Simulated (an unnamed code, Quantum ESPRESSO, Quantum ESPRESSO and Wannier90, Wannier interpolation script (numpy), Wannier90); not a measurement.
## Spin Hall response of SrHg

How well does SrHg turn a charge current into a spin current?

Method: PBE, plane waves, spinors with spin–orbit coupling; Wannier interpolation, in Quantum ESPRESSO and Wannier90.

## (1) Set-up

It takes space group Pm-3m (No. 221, cubic). Conventional cell: a = 3.955 Å, b = 3.955 Å, c = 3.955 Å, α = 90.00°, β = 90.00°, γ = 90.00°. Nearest to Sr lie 8 Hg at 3.43 Å. Hg has 8 Sr at 3.43 Å nearest. Farther neighbours are not listed.

The cell is taken from the Crystallography Open Database. 

## (2) Self-consistent run

Without spin–orbit coupling the spin Hall conductivity of a non-magnetic crystal vanishes, so the run uses two-component states. It also sets the energy scale for the windows of the Wannier step.

Contents of scf.in:

```
&control
  calculation = 'scf', prefix = 'w', outdir = './tmp', pseudo_dir = './pseudo'
/
&system
  ibrav = 0, nat = 2, ntyp = 2
  ecutwfc = 58
  occupations = 'smearing', smearing = 'fd', degauss = 0.003675
  nbnd = 55
  noncolin = .true., lspinorb = .true.
/
&electrons
  conv_thr = 1e-09, mixing_beta = 0.4, mixing_mode = 'plain', electron_maxstep = 100
/
CELL_PARAMETERS angstrom
 3.95500000 0.00000000 0.00000000
 0.00000000 3.95500000 0.00000000
 0.00000000 0.00000000 3.95500000
ATOMIC_SPECIES
 Sr 1.0 Sr.upf
 Hg 1.0 Hg.upf
ATOMIC_POSITIONS crystal
 Sr 0.50000000 0.50000000 0.50000000
 Hg 0.00000000 0.00000000 0.00000000
K_POINTS automatic
 5 5 5 0 0 0
```

Launch:

```sh
OMP_NUM_THREADS=1 mpirun -n 2 pw.x -nk 2 -in scf.in > scf.out
```

Output:

```text
[excerpt: banner, timings and solver notes left out]
Program PWSCF v.7.5 starts
     bravais-lattice index     =            0
     lattice parameter (alat)  =       7.4739  a.u.
     unit-cell volume          =     417.4804 (a.u.)^3
     number of atoms/cell      =            2
     number of atomic types    =            2
     number of electrons       =        30.00
     number of Kohn-Sham states=           55
     kinetic-energy cutoff     =      58.0000  Ry
     charge density cutoff     =     232.0000  Ry
     scf convergence threshold =      1.0E-09
     mixing beta               =       0.4000
     number of iterations used =            8  plain     mixing
     Exchange-correlation= PBE
                           (   1   4   3   4   0   0   0)
     Non magnetic calculation with spin-orbit
     celldm(1)=   7.473867  celldm(2)=   0.000000  celldm(3)=   0.000000
     celldm(4)=   0.000000  celldm(5)=   0.000000  celldm(6)=   0.000000
     crystal axes: (cart. coord. in units of alat)
               a(1) = (   1.000000   0.000000   0.000000 )
               a(2) = (   0.000000   1.000000   0.000000 )
               a(3) = (   0.000000   0.000000   1.000000 )
     reciprocal axes: (cart. coord. in units 2 pi/alat)
               b(1) = (  1.000000  0.000000  0.000000 )
               b(2) = (  0.000000  1.000000  0.000000 )
               b(3) = (  0.000000  0.000000  1.000000 )
     PseudoPot. # 1 for Sr read from file:
     ./pseudo/Sr.upf
     Pseudo is Norm-conserving + core correction, Zval = 10.0
     Generated using ONCVPSP code by D. R. Hamann
     PseudoPot. # 2 for Hg read from file:
     ./pseudo/Hg.upf
     Pseudo is Norm-conserving + core correction, Zval = 20.0
     Generated using ONCVPSP code by D. R. Hamann
     atomic species   valence    mass     pseudopotential
     Sr               10.00     1.00000     Sr( 1.00)
     Hg               20.00     1.00000     Hg( 1.00)
     48 Sym. Ops., with inversion, found
   Cartesian axes
     site n.     atom                  positions (alat units)
         1        Sr     tau(   1) = (   0.5000000   0.5000000   0.5000000  )
         2        Hg     tau(   2) = (   0.0000000   0.0000000   0.0000000  )
     number of k points=    10  Fermi-Dirac smearing, width (Ry)=  0.0037
                       cart. coord. in units 2pi/alat
        k(    1) = (   0.0000000   0.0000000   0.0000000), wk =   0.0080000
        k(    2) = (   0.0000000   0.0000000   0.2000000), wk =   0.0480000
[... cut ...]
   -25.2042 -25.2042  -8.0438  -8.0438  -6.9568  -6.9568  -6.8528  -6.8528
     2.4296   2.4296   2.4733   2.4733   4.1870   4.1870   4.2443   4.2443
     4.3075   4.3075   5.9703   5.9703   9.5424   9.5424  11.5286  11.5286
    12.9901  12.9901  13.1673  13.1673  14.6284  14.6284  16.0592  16.0592
    16.9961  16.9961  18.6819  18.6819  19.0878  19.0878  20.4608  20.4608
    20.9398  20.9398  23.0439  23.0439  23.6101  23.6101  24.6953
          k = 0.2000 0.4000 0.4000 (  3113 PWs)   bands (ev):
  -104.4908-104.4908 -66.4670 -66.4670 -48.1717 -48.1717 -48.1712 -48.1712
   -25.1968 -25.1968  -8.0701  -8.0701  -6.9904  -6.9904  -6.8842  -6.8842
     2.4350   2.4350   2.4721   2.4721   4.1438   4.1438   4.2388   4.2388
     4.4030   4.4030   6.4876   6.4876  10.0533  10.0533  10.5543  10.5543
    12.9532  12.9532  13.4773  13.4773  14.8813  14.8813  15.0671  15.0671
    17.2223  17.2223  17.9599  17.9599  19.3003  19.3003  20.3329  20.3329
    20.5332  20.5332  22.3682  22.3682  24.7750  24.7750  25.6129
          k = 0.4000 0.4000 0.4000 (  3112 PWs)   bands (ev):
  -104.4908-104.4908 -66.4670 -66.4670 -48.1717 -48.1717 -48.1717 -48.1717
   -25.1893 -25.1893  -8.0960  -8.0960  -6.9748  -6.9748  -6.9740  -6.9740
     2.4781   2.4781   2.4986   2.4986   4.1413   4.1413   4.4110   4.4110
     4.4187   4.4187   7.2169   7.2169   9.7136   9.7136  10.2390  10.2390
    11.1566  11.1566  14.8367  14.8367  15.0281  15.0281  15.0610  15.0610
    18.0181  18.0181  18.0539  18.0539  18.8989  18.8989  19.8699  19.8699
    20.2643  20.2643  20.9839  20.9839  26.2885  26.2885  26.5510
     the Fermi energy is    10.6116 ev
!    total energy              =    -402.27988634 Ry
     estimated scf accuracy    <          1.4E-10 Ry
     smearing contrib. (-TS)   =      -0.00095640 Ry
     internal energy E=F+TS    =    -402.27892994 Ry
     The total energy is F=E-TS. E is the sum of the following terms:
     one-electron contribution =    -206.44812723 Ry
     hartree contribution      =     108.98980960 Ry
     xc contribution           =     -72.08658462 Ry
     ewald contribution        =    -232.73402769 Ry
     convergence has been achieved in   8 iterations
     XML data file, charge density, pseudopotentials, collected wavefunctions
     Called by init_run:
     Called by electrons:
     Called by c_bands:
     Called by *egterg:
     Called by h_psi:
                                        0.00s GPU  (     201 calls)
     General routines
     Parallel routines
=------------------------------------------------------------------------------=
   JOB DONE.
=------------------------------------------------------------------------------=
=------------------------------------------------------------------------------=
   JOB DONE.
=------------------------------------------------------------------------------=
```

Wall time 23 s (2 MPI ranks of Arm Neoverse V2, shared host).

Numbers from this step:

```yaml
fermi_energy: 10.61 eV
```

The run, held to time reversal, converged; its Fermi energy lies at 10.61 eV on this program's zero.

## (3) States along a path

A path that lies mostly off the mesh serves as the test of the interpolation.

Contents of bands.in:

```
&control
  calculation = 'bands', prefix = 'w', outdir = './tmp', pseudo_dir = './pseudo', verbosity = 'low'
/
&system
  ibrav = 0, nat = 2, ntyp = 2
  ecutwfc = 58
  occupations = 'smearing', smearing = 'fd', degauss = 0.003675
  nbnd = 55
  noncolin = .true., lspinorb = .true.
/
&electrons
  conv_thr = 1e-09, mixing_beta = 0.4, mixing_mode = 'plain', electron_maxstep = 100, diago_full_acc = .true.
/
CELL_PARAMETERS angstrom
 3.95500000 0.00000000 0.00000000
 0.00000000 3.95500000 0.00000000
 0.00000000 0.00000000 3.95500000
ATOMIC_SPECIES
 Sr 1.0 Sr.upf
 Hg 1.0 Hg.upf
ATOMIC_POSITIONS crystal
 Sr 0.50000000 0.50000000 0.50000000
 Hg 0.00000000 0.00000000 0.00000000
K_POINTS crystal_b
6
 0.00000000 0.00000000 0.00000000 10
 0.00000000 0.50000000 0.00000000 10
 0.50000000 0.50000000 0.00000000 10
 0.00000000 0.00000000 0.00000000 10
 0.50000000 0.50000000 0.50000000 10
 0.00000000 0.50000000 0.00000000 10
```

Launch:

```sh
OMP_NUM_THREADS=1 mpirun -n 2 pw.x -nk 2 -in bands.in > bands.out
```

Output:

```text
[excerpt: banner, timings and solver notes left out]
[banner, memory and clock lines left out]
     bravais-lattice index     =            0
     lattice parameter (alat)  =       7.4739  a.u.
     unit-cell volume          =     417.4804 (a.u.)^3
     number of atoms/cell      =            2
     number of atomic types    =            2
     number of electrons       =        30.00
     number of Kohn-Sham states=           55
     kinetic-energy cutoff     =      58.0000  Ry
     charge density cutoff     =     232.0000  Ry
     Exchange-correlation= PBE
[...]
-104.4906-104.4906 -66.4669 -66.4669 -48.1713 -48.1713 -48.1703 -48.1703
   -25.2120 -25.2120  -8.0267  -8.0267  -6.9588  -6.9588  -6.7734  -6.7734
     2.4212   2.4212   2.4890   2.4890   4.1759   4.1759   4.2450   4.2450
     4.3327   4.3327   5.9952   5.9952   8.0846   8.0846  12.2850  12.2850
    12.5965  12.5965  13.0064  13.0064  15.8905  15.8905  16.8627  16.8627
    18.3699  18.3699  18.7313  18.7313  19.7434  19.7434  20.5693  20.5693
    20.8267  20.8267  21.0594  21.0594  21.1709  21.1709  26.3734
     XML data file, pseudopotentials, collected wavefunctions
                                        0.00s GPU  (    1110 calls)
                                        0.00s GPU  (    1110 calls)
```

Elapsed: 96 s, on 2 MPI ranks.

## (4) Non-self-consistent run

This interface needs every point of a uniform mesh, without symmetry, and many empty states for the outer window.

Contents of nscf.in:

```
&control
  calculation = 'nscf', prefix = 'w', outdir = './tmp', pseudo_dir = './pseudo', verbosity = 'low'
/
&system
  ibrav = 0, nat = 2, ntyp = 2
  ecutwfc = 58
  occupations = 'smearing', smearing = 'fd', degauss = 0.003675
  nbnd = 90
  noncolin = .true., lspinorb = .true.
  nosym = .true., noinv = .true.
/
&electrons
  conv_thr = 1e-09, mixing_beta = 0.4, mixing_mode = 'plain', electron_maxstep = 100, diago_full_acc = .true.
/
CELL_PARAMETERS angstrom
 3.95500000 0.00000000 0.00000000
 0.00000000 3.95500000 0.00000000
 0.00000000 0.00000000 3.95500000
ATOMIC_SPECIES
 Sr 1.0 Sr.upf
 Hg 1.0 Hg.upf
ATOMIC_POSITIONS crystal
 Sr 0.50000000 0.50000000 0.50000000
 Hg 0.00000000 0.00000000 0.00000000
K_POINTS crystal
64
 0.0000000000 0.0000000000 0.0000000000 0.01562500
 0.0000000000 0.0000000000 0.2500000000 0.01562500
 0.0000000000 0.0000000000 0.5000000000 0.01562500
 ... (the rest of the uniform mesh)
```

Launch:

```sh
OMP_NUM_THREADS=1 mpirun -n 2 pw.x -nk 2 -in nscf.in > nscf.out
```

Output:

```text
[excerpt: banner, timings and solver notes left out]
[banner, memory and clock lines left out]
     bravais-lattice index     =            0
     lattice parameter (alat)  =       7.4739  a.u.
     unit-cell volume          =     417.4804 (a.u.)^3
     number of atoms/cell      =            2
     number of atomic types    =            2
     number of electrons       =        30.00
     number of Kohn-Sham states=           90
     kinetic-energy cutoff     =      58.0000  Ry
     charge density cutoff     =     232.0000  Ry
[...]
24.1653  24.1653  27.8651  27.8651  28.2597  28.2597  28.3117  28.3117
    29.1038  29.1038  29.6264  29.6264  29.6320  29.6320  30.9419  30.9419
    33.9850  33.9850  34.0124  34.0124  35.3841  35.3841  35.6446  35.6446
    37.4069  37.4069  37.6027  37.6027  37.7951  37.7951  38.2224  38.2224
    39.0436  39.0436
     the Fermi energy is    10.7410 ev
     (compare with:    10.6116 eV, computed in scf)
     XML data file, pseudopotentials, collected wavefunctions
                                        0.00s GPU  (    1436 calls)
                                        0.00s GPU  (    1436 calls)
```

Run time: 4.2 min. Hardware: 2 MPI ranks; 8.4 min of CPU time.

## (5) The interface to Wannier90

Overlaps between neighbouring points give spreads and the position operator; the spin matrices serve the spin current.

Contents of pw2wan.in:

```
&inputpp
  outdir = './tmp', prefix = 'w', seedname = 'w'
  write_mmn = .true., write_amn = .true., write_spn = .true., spn_formatted = .true.
/
```

Launch:

```sh
OMP_NUM_THREADS=1 mpirun -n 2 pw2wannier90.x -in pw2wan.in > pw2wannier90.out
```

Output:

```text
[excerpt: banner, timings and solver notes left out]
[banner, memory and clock lines left out]
     Reading nscf_save data
     ./tmp/w.save/
     IMPORTANT: XC functional enforced from input :
     Exchange-correlation= PBE
                           (   1   4   3   4   0   0   0)
     Any further DFT definition will be discarded
     Please, verify this is what you really want
     Reading collected, re-writing distributed wavefunctions
      Spin CASE ( non-collinear )
  Wannier mode is: standalone
  -----------------
  *** Reading nnkp
  -----------------
[...]
0.500000    0.500000    0.500000  1  1  1    1.000000
[... cut ...]
  *** Compute  A projections
  Number of local k points =       64
  AMN calculated
  ---------------
  *** Compute  M
  ---------------
  Number of local k points =       64
  MMN calculated
  ------------------
  *** Compute  Spin
  ------------------
  Number of local k points =       64
  SPIN calculated
  *** Orbital terms are not computed
  *** SHC terms are not computed
  ----------------
  *** Write bands
  ----------------
  *** Plot info is not printed
  *** Parity info is not printed
  ------------
  *** Stop pp
  ------------
     Internal routines:
     Internal routines:
```

Run time: 46 s. Hardware: 2 MPI ranks; 93 s of CPU time.

## (6) Wannier90

Wannier90 first disentangles the subspace, then fixes the gauge.

Contents of w.win:

```
num_wann = 36
num_bands = 74
exclude_bands = 1-16
dis_win_max = 37.18
dis_froz_max = 13.61
dis_num_iter = 200
dis_conv_tol = 1e-7
dis_mix_ratio = 0.8
num_iter = 200
conv_tol = 1e-6
conv_window = 4
num_print_cycles = 50
guiding_centres = true
spinors = true
spn_formatted = true
write_u_matrices = true
begin projections
f=0.500000,0.500000,0.500000:s;p;d
f=0.000000,0.000000,0.000000:s;p;d
end projections
begin unit_cell_cart
ang
 3.95500000 0.00000000 0.00000000
 0.00000000 3.95500000 0.00000000
 0.00000000 0.00000000 3.95500000
end unit_cell_cart
begin atoms_frac
Sr 0.50000000 0.50000000 0.50000000
Hg 0.00000000 0.00000000 0.00000000
end atoms_frac
mp_grid = 4 4 4
begin kpoints
 0.0000000000 0.0000000000 0.0000000000
 0.0000000000 0.0000000000 0.2500000000
 0.0000000000 0.0000000000 0.5000000000
 ... (the rest of the uniform mesh)
end kpoints
```

Launch:

```sh
OMP_NUM_THREADS=1 mpirun -n 2 wannier90.x w > wannier90.out
```

Output:

```text
[excerpt: banners, tables of k-points and intermediate centres left out]
                                    SYSTEM
                                    ------
                              Lattice Vectors (Ang)
                    a_1     3.955000   0.000000   0.000000
                    a_2     0.000000   3.955000   0.000000
                    a_3     0.000000   0.000000   3.955000
                   Unit Cell Volume:      61.86421  (Ang^3)
                        Reciprocal-Space Vectors (Ang^-1)
                    b_1     1.588669   0.000000   0.000000
                    b_2     0.000000   1.588669   0.000000
                    b_3     0.000000   0.000000   1.588669
 *----------------------------------------------------------------------------*
 |   Site       Fractional Coordinate          Cartesian Coordinate (Ang)     |
 +----------------------------------------------------------------------------+
 | sr   1   0.50000   0.50000   0.50000   |    1.97750   1.97750   1.97750    |
 | hg   1   0.00000   0.00000   0.00000   |    0.00000   0.00000   0.00000    |
 *----------------------------------------------------------------------------*
                                ------------
                                K-POINT GRID
                                ------------
             Grid size =  4 x  4 x  4      Total points =   64
 *---------------------------------- MAIN ------------------------------------*
 |  Number of Wannier Functions               :                36             |
 |  Number of Objective Wannier Functions     :                36             |
 |  Number of input Bloch states              :                74             |
[... cut ...]
  WF centre and spread    4  (  1.977446,  1.977454,  0.904145 )     1.81028452
  WF centre and spread    5  (  0.904191,  1.977553,  1.977517 )     1.81040310
  WF centre and spread    6  (  3.050910,  1.977485,  1.977463 )     1.80931431
  WF centre and spread    7  (  1.977542,  3.050880,  1.977530 )     1.81008195
  WF centre and spread    8  (  1.977450,  3.050915,  1.977477 )     1.80954643
  WF centre and spread    9  (  1.977476,  1.977521,  3.050801 )     1.81042754
  WF centre and spread   10  (  1.977482,  1.977478,  3.050859 )     1.80967417
  WF centre and spread   11  (  1.977485,  1.977498,  1.977516 )     1.76860627
  WF centre and spread   12  (  1.977485,  1.977501,  1.977492 )     1.76857103
  WF centre and spread   13  (  1.977499,  1.977480,  1.977510 )     1.76860317
  WF centre and spread   14  (  1.977500,  1.977493,  1.977500 )     1.76850749
  WF centre and spread   15  (  1.977423,  0.904164,  1.977534 )     1.80988214
  WF centre and spread   16  (  1.977471,  0.904171,  1.977490 )     1.81053534
  WF centre and spread   17  (  1.977490,  1.977515,  1.977499 )     1.76877223
  WF centre and spread   18  (  1.977484,  1.977484,  1.977501 )     1.76863675
  WF centre and spread   19  ( -0.742353, -0.019377, -0.009005 )     1.25197207
  WF centre and spread   20  ( -0.743344,  0.007984,  0.004908 )     1.25209228
  WF centre and spread   21  ( -0.007352, -0.003334,  0.744829 )     1.25352313
  WF centre and spread   22  ( -0.003307,  0.001608, -0.744554 )     1.25310680
  WF centre and spread   23  (  0.744122,  0.006653,  0.004131 )     1.25270239
  WF centre and spread   24  (  0.743814, -0.002286, -0.001155 )     1.25242023
  WF centre and spread   25  ( -0.013950,  0.745689,  0.001244 )     1.25454971
  WF centre and spread   26  ( -0.005359, -0.744653, -0.000466 )     1.25329206
  WF centre and spread   27  (  0.005955,  0.002796, -0.742441 )     1.25146264
  WF centre and spread   28  (  0.002816, -0.001411,  0.742758 )     1.25170947
  WF centre and spread   29  (  0.000815,  0.000025,  0.003330 )     0.71466249
  WF centre and spread   30  (  0.000302, -0.000003, -0.002479 )     0.71461355
  WF centre and spread   31  (  0.000003,  0.000452,  0.001470 )     0.71462616
  WF centre and spread   32  ( -0.000000, -0.000182, -0.001009 )     0.71461868
  WF centre and spread   33  (  0.011965, -0.741135, -0.003350 )     1.25053000
  WF centre and spread   34  (  0.004879,  0.742600,  0.001950 )     1.25155964
  WF centre and spread   35  (  0.000890,  0.008417, -0.000072 )     0.71506092
  WF centre and spread   36  (  0.000256, -0.003765,  0.000003 )     0.71466737
  Sum of centres and spreads ( 35.595052, 35.595079, 35.595061 )    51.64880984
         Spreads (Ang^2)       Omega I      =    42.275484914
        ================       Omega D      =     0.001691279
                               Omega OD     =     9.371633651
    Final Spread (Ang^2)       Omega Total  =    51.648809845
 Writing checkpoint file w.chk... done
 *---------------------------------------------------------------------------*
 |                               PLOTTING                                    |
 *---------------------------------------------------------------------------*
 *===========================================================================*
 *===========================================================================*
 All done: wannier90 exiting
```

Read from the output:

```
gauge-invariant spread : 42.28 Å²
diagonal spread        : 0.001691 Å²
off-diagonal spread    : 9.372 Å²
total spread           : 51.65 Å²
```

(Part 1 of 2 ends here.)

[Logs and program files are shortened in this print: banners, set-up blocks, solver, clock and traceback lines can be left out without a mark of their own.]

[Logs are printed without paths, hosts, clocks, repeated set-up lines and the standing remarks that a program may print on its own settings, such as how far it seeks lower states.]

[Hosts, paths, dates, database ids (printed as entryN), source tags and the programs' standing remarks are cut or masked in the printed files.]

[Where a cell is said to come from a database of computed structures, the database is the Materials Project.]

[Lattice constants of own cells that a recipe calls measured were typed without a cited source.]
